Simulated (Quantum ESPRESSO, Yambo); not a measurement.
Mg2Ge (Fm-3m), treated twice.

The database entry behind the starting cell differs from later determinations by our own check (0.1 to 0.3 % short, probably kX units), so it need not match the best structure at ambient conditions.

```xyz
3
Lattice="0.0000 3.1890 3.1890 3.1890 0.0000 3.1890 3.1890 3.1890 0.0000" Properties=species:S:1:pos:R:3 pbc="T T T"
Mg    1.5945    1.5945    1.5945
Mg    4.7835    4.7835    4.7835
Ge    0.0000    0.0000    0.0000
```

The cell and positions come from the Crystallography Open Database and are kept as given unless a step says otherwise.

The first (Yambo, G0W0 on PBE, norm-conserving files, 4×4×4 mesh, 47 bands, screening to 68 eV, Godby-Needs plasmon pole) moved the gap on the mesh from 0.13 eV to 0.65 eV.

What gap does the second give (Yambo, evGW on PBE, norm-conserving files, 4×4×4 mesh, 47 bands, screening to 68 eV, Godby-Needs plasmon pole, carried to self-consistency)?

0.81 eV, that is +0.16 eV from the first. Updating W too weakens the screening and widens the gap further.

The 4×4×4 mesh is coarse for this cell, which bears on the long-range parts of exchange and screening.

The norm-conserving file of at least one element keeps a d shell over frozen s and p shells of the same row. Exchange with those shells is missing from the self-energy, an error of 0.3 to 0.9 eV in cases checked, whose sign depends on which edge lies on those atoms.

Measured cost of this study's runs, whether or not they are used above (PBE, Mg2Ge, 3 atoms, cutoff 76 Ry), all on 4 MPI ranks of Arm Neoverse V1, shared host:

| program | run | k-mesh | bands | runs | wall time |
| --- | --- | --- | --- | --- | --- |
| Quantum ESPRESSO's pw.x | SCF | 6×6×6 | – | 1 | 8.4 s |
| Quantum ESPRESSO's pw.x | states at fixed density | 4×4×4 | 47 | 1 | 3.5 s |

Each time is that of one step. Some steps read the files of earlier runs, which need not all be listed here.

[Paths, hosts, dates, memory and timing lines, banners, echoed tables and standing remarks are left out of the program output.]

[Logs are printed without paths, hosts, clocks, repeated set-up lines and the standing remarks that a program may print on its own settings, such as how far it seeks lower states.]

[Runs of the session that timed out or met a known fault of the program may be left out.]

[Hosts, paths, dates, database ids (printed as entryN), source tags and the programs' standing remarks are cut or masked in the printed files.]

[This study's Quantum ESPRESSO runs used version 7.5.]
